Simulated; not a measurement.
**The energy per atom of CdCl2 (R-3m)**

Wanted: CdCl2 (R-3m) at rest, in the settings of the defect cells.

Method: plane-wave PAW DFT, PBEsol; relaxation of a reference phase for chemical potentials; PAW set soft_1.

## (1) Starting point

Symmetry: R-3m, No. 166, trigonal system. The conventional cell has a = 3.857 Å, b = 3.857 Å, c = 18.317 Å, α = 90.00°, β = 90.00°, γ = 120.00°. Cd has 6 Cl at 2.65 Å nearest. Nearest to Cl lie 3 Cd at 2.65 Å. Farther neighbours and most contacts between anions are not listed.

## (2) Reference phase

Lattice and positions are set free, within the symmetry that the program keeps.

File pbesol/input.yaml:

```yaml
crystal:
  lattice:
    - [1.9286041, 1.1134801, 6.1057454]
    - [-1.9286041, 1.1134801, 6.1057454]
    - [0.0, -2.2269601, 6.1057454]
  atoms:
    - { symbol: Cd, position: [1.0, 0.0, 0.0] }
    - { symbol: Cl, position: [0.74537343, 0.74537343, 0.74537343] }
    - { symbol: Cl, position: [0.25462657, 0.25462657, 0.25462657] }
basis:
  ecutwfc: 420
  xc_grid: 2
hamiltonian:
  xc: pbesol
  pseudopotentials: { kind: paw, paw: { folder: soft_1 }, xc_functional: pbe }
kpoints:
  mp_grid: { grid: [8, 8, 8] }
scf:
  occupations: { method: fermi_dirac, width: 0.01 }
  max_iter: 150
output:
  forces: true
  stress: true
relax:
  f_tol: 0.01
  max_steps: 60
  cell: {}
checkpoint:
  write: "../pbesol.run"
  compress: false
  write_wavefunctions: false
  write_every: 100000
```

On the command line:

```console
dft run input.yaml --threads 4 --pin off --max-ram 15073MiB --backend cpu --events-out ev --progress --plain --runs-dir out
```

Numbers of over 12 decimals in the logs are rounded to 6 here.

Log:

```text
[... repeated set-up lines and file paths are left out, and long positions are rounded to six places ...]
basis.fft_grid_basis auto: the FFT boxes are laid along the combinations [[1, 0, -1], [0, 1, -1], [0, 0, 1]] of the cell's own vectors, 3.857, 3.857 and 6.499 Å long. The dense box has 27×27×45 points. [...]
Engine: dft, aarch64-unknown-linux-gnu
Pseudopotentials: kind: paw
Pseudopotential: Cd, paw, valence charge 20, recommended cutoff 420 eV (normal), soft_1/Cd.paw
Pseudopotential: Cl, paw, valence charge 7, recommended cutoff 420 eV (normal), soft_1/Cl.paw
Functional definition: PBEsol
  exchange = pbesol_x
  correlation = pbesol_c
Crystal: 3 atoms, lattice volume = 78.671 Å³
Basis set: ecut = 420 eV, 1545 PW (Γ), FFT grids on a1−a3, a2−a3, a3, exchange–correlation on 54×54×90 points (8 copies of the dense FFT grid, shifted against one another)
Bands: 21, of which v1, the nominal top of the filled ones, is band 17 counted from 1 (16 counted from 0)
Symmetry: 12 space group operations
Space group: R-3m (ITA 166), of the structure as read, at distance tolerance 4.3e-5 Å
k-points: 65 of 512
Non-local potential: Cd, projectors of the file, l = 0: 3, l = 1: 2, l = 2: 2, l = 3: 1
Non-local potential: Cl, projectors of the file, l = 0: 2, l = 1: 2, l = 2: 1
PAW form: soft (Blöchl's): semilocal exchange-correlation on the pseudo side does not see the compensation charge
PAW frozen core: Cd, regenerated for the run's functional, and the local potential with it (the file was generated under x = pbe(κ = 0.804, μ = 0.219515), c = pbe(β = 0.066725))
PAW frozen core: Cl, regenerated for the run's functional, and the local potential with it (the file was generated under x = pbe(κ = 0.804, μ = 0.219515), c = pbe(β = 0.066725))
PAW one-centre angular grid: Cd, 590 points (default); XC on 64 Gauss nodes
PAW one-centre angular grid: Cl, 110 points (default); XC on 64 Gauss nodes
Initial density: superposition of atomic densities (chi_scale 0.1, normalization cell, long waves kept (reshape's long-wave potential 0.24 eV rms))
Initial wavefunctions: pseudopotential atomic-orbital guess
Functional: x = pbesol(κ = 0.804, μ = 0.123457), c = pbesol(β = 0.046)
SCF iter   1: F=—  HF=-10310.933659 eV  |F-HF|=—  |Δ(HF+E_count)|=         —  Δρ=6.80e-2  dr2=5.78e0  ethr=3.10e-3  ⟨swp⟩=6.9  Hψ=7145  notcnv=0
preconditioner: auto → Resta (q_TF=auto, 2.372 Å⁻¹)  ε∞=3.5  [insulator: Δε(μ)=2.619 eV  Ē_g=13.448 eV  σ=0.010 eV  W_gap=1.00  n_scr=22 (ndim 8)  ℏωp=21.3 eV  f_vac=0.148  D(μ)=0.00/eV (n_scr^D=0)  ε∞_Penn≈3.5]
SCF iter   2: F=—  HF=-10309.100155 eV  |F-HF|=—  |Δ(HF+E_count)|=    1.83e0  Δρ=1.62e-2  dr2=3.09e-1  ethr=3.10e-3  ⟨swp⟩=3.2  Hψ=3522  notcnv=0
SCF iter   3: F=—  HF=-10309.006985 eV  |F-HF|=—  |Δ(HF+E_count)|=   9.32e-2  Δρ=7.03e-3  dr2=3.84e-2  ethr=9.08e-4  ⟨swp⟩=3.4  Hψ=2327  notcnv=0
SCF iter   4: F=—  HF=-10308.998264 eV  |F-HF|=—  |Δ(HF+E_count)|=   8.72e-3  Δρ=1.42e-3  dr2=1.64e-3  ethr=1.13e-4  ⟨swp⟩=3.6  Hψ=3255  notcnv=0
SCF iter   5: F=—  HF=-10308.998922 eV  |F-HF|=—  |Δ(HF+E_count)|=   6.58e-4  Δρ=4.03e-4  dr2=2.03e-4  ethr=4.83e-6  ⟨swp⟩=2.1  Hψ=2653  notcnv=0
SCF iter   6: F=—  HF=-10308.999235 eV  |F-HF|=—  |Δ(HF+E_count)|=   3.13e-4  Δρ=9.59e-5  dr2=1.07e-5  ethr=5.97e-7  ⟨swp⟩=2.3  Hψ=2256  notcnv=0
SCF iter   7: F=—  HF=-10308.999268 eV  |F-HF|=—  |Δ(HF+E_count)|=   3.26e-5  Δρ=2.97e-5  dr2=1.08e-6  ethr=3.14e-8  ⟨swp⟩=2.0  Hψ=2186  notcnv=0
SCF iter   8: F=-10308.999272 eV  HF=-10308.999272 eV  |F-HF|=3.48e-7  |Δ(HF+E_count)|=   4.09e-6  Δρ=7.37e-6  dr2=6.80e-8  ethr=2.94e-10  ⟨swp⟩=4.0  Hψ=6060  notcnv=0
SCF 1 converged in 8 iterations: F = -10308.999272 eV  dr2 = 6.80e-8
  greatest PAW one-centre occupation: 1.000 electrons in one spin orbital (limit 2), on the Cd atom at site 0 (counted from 0), in its partial waves of l = 0
relax step   1: F+E_penalty+E_count = -10308.99927199 eV  Δ(F+E_penalty+E_count) = +0.000e0 eV  max|allowed force component| = 2.103e-1 eV/Å  Δτ_max = 0.0000 Å  P = -1.308 GPa  Ω = 78.671 Å³  (8 SCF iters, dr2 threshold 1.00e-7 eV, accepted)
[... the SCF cycles and remarks between the steps are left out from here to the last step ...]
relax step   2: F+E_penalty+E_count = -10309.00417997 eV  Δ(F+E_penalty+E_count) = -4.908e-3 eV  max|allowed force component| = 1.777e-1 eV/Å  Δτ_max = 0.0555 Å  P = +0.724 GPa  Ω = 77.930 Å³  energy of the carried Pulay correction = +6.956e-5 eV  (6 SCF iters, dr2 threshold 3.00e-7 eV, accepted)
relax step   3: F+E_penalty+E_count = -10309.00940406 eV  Δ(F+E_penalty+E_count) = -5.224e-3 eV  max|allowed force component| = 1.418e-3 eV/Å  Δτ_max = 0.0305 Å  P = -0.049 GPa  Ω = 77.772 Å³  energy of the carried Pulay correction = +8.450e-5 eV  (6 SCF iters, dr2 threshold 3.00e-7 eV, accepted)
relax step   4: F+E_penalty+E_count = -10309.00957006 eV  Δ(F+E_penalty+E_count) = -1.660e-4 eV  max|allowed force component| = 1.429e-3 eV/Å  Δτ_max = 0.0004 Å  P = +0.001 GPa  Ω = 77.746 Å³  energy of the carried Pulay correction = +8.695e-5 eV  (4 SCF iters, dr2 threshold 3.06e-8 eV, accepted)
relax step   5: F+E_penalty+E_count = -10309.00971009 eV  Δ(F+E_penalty+E_count) = -1.400e-4 eV  max|allowed force component| = 6.519e-5 eV/Å  Δτ_max = 0.0046 Å  P = +0.052 GPa  Ω = 77.945 Å³  energy of the carried Pulay correction = +6.811e-5 eV  (5 SCF iters, dr2 threshold 1.22e-8 eV, accepted)
relax step   6: F+E_penalty+E_count = -10309.00977094 eV  Δ(F+E_penalty+E_count) = -6.085e-5 eV  max|allowed force component| = 1.609e-3 eV/Å  Δτ_max = 0.0050 Å  P = +0.017 GPa  Ω = 78.266 Å³  energy of the carried Pulay correction = +3.791e-5 eV  (6 SCF iters, dr2 threshold 8.43e-9 eV, accepted)
relax step   7: F+E_penalty+E_count = -10309.00979855 eV  Δ(F+E_penalty+E_count) = -2.760e-5 eV  max|allowed force component| = 3.928e-4 eV/Å  Δτ_max = 0.0109 Å  P = +0.005 GPa  Ω = 78.879 Å³  energy of the carried Pulay correction = -1.935e-5 eV  (8 SCF iters, accepted)
Initial wavefunctions: pseudopotential atomic-orbital guess (no wavefunctions were taken with the density)
iter 1 solved again at ethr=1.36e-6 eV; its pass at ethr=3.10e-3 eV (dr2=4.62e-4 eV) is discarded
SCF iter   1: F=—  HF=-10309.009749 eV  |F-HF|=—  |Δ(HF+E_count)|=         —  Δρ=5.11e-5  dr2=8.57e-8  ethr=1.36e-6  ⟨swp⟩=3.0  Hψ=11012  notcnv=0
eigensolver tolerance schedule: the retry pair's looser diagonalisation over-reported the residual by 5398.47 of it (diagonalisation noise at an unbounded share of the residual, at the tolerance the schedule requests for it); [...]
SCF iter   2: F=—  HF=-10309.009794 eV  |F-HF|=—  |Δ(HF+E_count)|=   4.53e-5  Δρ=2.59e-5  dr2=2.31e-8  ethr=2.52e-10  ⟨swp⟩=3.1  Hψ=2646  notcnv=0
SCF iter   3: F=—  HF=-10309.009808 eV  |F-HF|=—  |Δ(HF+E_count)|=   1.39e-5  Δρ=2.53e-6  dr2=2.06e-9  ethr=6.81e-11  ⟨swp⟩=2.0  Hψ=2210  notcnv=0
SCF iter   4: F=—  HF=-10309.009808 eV  |F-HF|=—  |Δ(HF+E_count)|=   8.27e-8  Δρ=6.05e-7  dr2=3.70e-10  ethr=6.06e-12  ⟨swp⟩=2.7  Hψ=2369  notcnv=0
SCF iter   5: F=-10309.009808 eV  HF=-10309.009808 eV  |F-HF|=2.55e-11  |Δ(HF+E_count)|=    0.00e0  Δρ=1.95e-7  dr2=2.78e-11  ethr=1.00e-12  ⟨swp⟩=5.2  Hψ=6962  notcnv=0
SCF 8 converged in 5 iterations: F = -10309.009808 eV  dr2 = 2.78e-11
relax step   8: F+E_penalty+E_count = -10309.00980830 eV  Δ(F+E_penalty+E_count) = -9.753e-6 eV  max|allowed force component| = 4.066e-4 eV/Å  Δτ_max = 0.0000 Å  P = +0.005 GPa  Ω = 78.879 Å³  stress off target by 7.89e-3 GPa  SCF on the basis re-selected at this cell (its energy is not comparable with the rows above)  (5 SCF iters)
basis re-selected at this cell: Δ(F+E_penalty+E_count) = -9.753e-6 eV, ΔP = +0.000 GPa vs the last step (what re-selecting the basis moved, of the pressure what is left beyond the Pulay correction that the steps carried, after the strain that the cell walked [...]
SCF converged after 5 iterations
Free energy (F): -10309.009808 eV
Harris-Foulkes:  -10309.009808 eV  (|F-HF|=2.55e-11)
Internal energy: -10309.009808 eV  (E = F + TS)
E sigma→0 (E₀):  -10309.009808 eV
Fermi energy:    4.929593 eV
--- Per-component energies (eV) ---
  E_band       = -590.992483
  E_kinetic    = 744.623584
  E_local      = -5412.382296  (includes V_loc(G=0)·N_el)
  E_nonlocal   = 188.614045
  E_hartree    = 2439.892212
  E_xc         = -367.083718
  E_vxc        = -426.163905  (∫ρ·V_xc dr)
  E_paw        = -5314.526787  (= ΣΔE_a)
  E_vpaw       = -565.468797  (= ΣTr[D̂ρ^β])
  E_aug_tail   = 0.000523  (compensation charges beyond the density's cutoff)
  E_ewald      = -2588.646198
  E_core_change = 0.498825  (= ΣΔE_core)
  E_smearing   = -0.000000  (= −TS)
  E_closure    = -0.000000  (closes the sum)
  Σ components = -10309.009808   (vs F -10309.009808, Δ=0.00e0)
--- Forces (eV/Å), atoms counted from 1 ---
  atom   1  Cd    -0.00000000    -0.00000000     0.00000000
  atom   2  Cl    -0.00000000     0.00000000     0.00040659
  atom   3  Cl     0.00000000    -0.00000000    -0.00040659
  max |Σ_I F_I| component: 3.37e-29 eV/Å
--- Stress (GPa, compression-positive) ---
        0.003749       0.000000       0.000000
        0.000000       0.003749       0.000000
        0.000000       0.000000       0.007894
  P = ⅓ Tr σ = 0.0051 GPa (0.051 kbar)
--- Relaxed structure (7 steps of the walk, 7 accepted, 1 SCFs on fresh bases) ---
  F+E_penalty+E_count = -10309.00980830 eV   max|allowed force component| = 4.066e-4 eV/Å   (the final SCF, on the basis selected at the relaxed cell)
  cell:  # Å, volume = 78.8795 Å³
    - [1.910413, 1.102977, 6.239059]
    - [-1.910413, 1.102977, 6.239059]
    - [0, -2.205955, 6.239059]
  atoms:
    - { symbol: Cd, position: [1.000000, -5.551115123125783e-17, -5.551115123125783e-17] }
    - { symbol: Cl, position: [0.742869, 0.742869, 0.742869] }
    - { symbol: Cl, position: [0.257131, 0.257131, 0.257131] }
```

The job ended after 11 s (4 threads of Arm Neoverse V1, shared host; peak memory 0.42 GiB; 42 s of CPU time).

Step by step:

| step | energy less that of the first step (eV) | largest force component (eV/Å) | pressure (GPa) | volume (Å³) |
| --- | --- | --- | --- | --- |
| 1 | 0.0000 | 0.2103 | -1.31 | 78.67 |
| 2 | -0.0049 | 0.1777 | 0.72 | 77.93 |
| 3 | -0.0101 | 0.0014 | -0.05 | 77.77 |
| 4 | -0.0103 | 0.0014 | 0.00 | 77.75 |
| 5 | -0.0104 | 0.0001 | 0.05 | 77.95 |
| 6 | -0.0105 | 0.0016 | 0.02 | 78.27 |
| 7 | -0.0105 | 0.0004 | 0.01 | 78.88 |
| 8* | -0.0105 | 0.0004 | 0.01 | 78.88 |

Relaxation steps marked * repeat the geometry before them on a plane-wave basis chosen anew for their cell, so energy and pressure can jump there.

Forces are held to the 12 operations that the run works with; a distortion that breaks them can't arise in this run.

| conventional cell, symmetrised | before | after | change |
| --- | --- | --- | --- |
| a (Å) | 3.857 | 3.821 | -0.9 % |
| b (Å) | 3.857 | 3.821 | -0.9 % |
| c (Å) | 18.317 | 18.717 | +2.2 % |
| volume (Å³/atom) | 26.22 | 26.29 | +0.3 % |

The atoms that moved most (Å, as changes of fractional coordinates times the final cell):

| atom | dx | dy | dz | length |
| --- | --- | --- | --- | --- |
| Cl2 | 0.000 | 0.000 | -0.047 | 0.047 |
| Cl3 | 0.000 | 0.000 | 0.047 | 0.047 |

The relaxed structure:

```
Cd Cl
1.0
     1.91041    1.10298    6.23906
    -1.91041    1.10298    6.23906
     0.00000   -2.20595    6.23906
Cd Cl
1 2
Direct
  0.00000 0.00000 0.00000
  0.74287 0.74287 0.74287
  0.25713 0.25713 0.25713
```

This step gave:

```
energy per atom on the program's zero : -3436.3366 eV
```

The relaxation ends with a largest force component of 4.1e-4 eV/Å and a pressure of 0.01 GPa.

## (3) Results

```yaml
formation_energy_from_cd_hcp_and_cl_cl2_molecule: -1.151 eV/atom
volume_per_atom_start_and_end: 26.22 and 26.29 Å³
cell_vectors_at_the_end_lengths: 6.618, 6.618, 6.618 Å
```

**Reading.** The cell grew by 0.3 % in volume. From the first step to the last the energy fell by 0.011 eV, across changes of basis, and the largest move was 0.047 Å (Cl2 and 1 other atom alike). The energy per atom is on the program's own zero and has a meaning only in differences between runs alike.

[Logs are printed without paths, hosts, clocks, repeated set-up lines and the standing remarks that a program may print on its own settings, such as how far it seeks lower states.]

[Elemental Th, Pa, Ac and Ra were run at their measured lattice, without relaxation.]

[Hosts, paths, dates, database ids (printed as entryN), source tags and the programs' standing remarks are cut or masked in the printed files.]
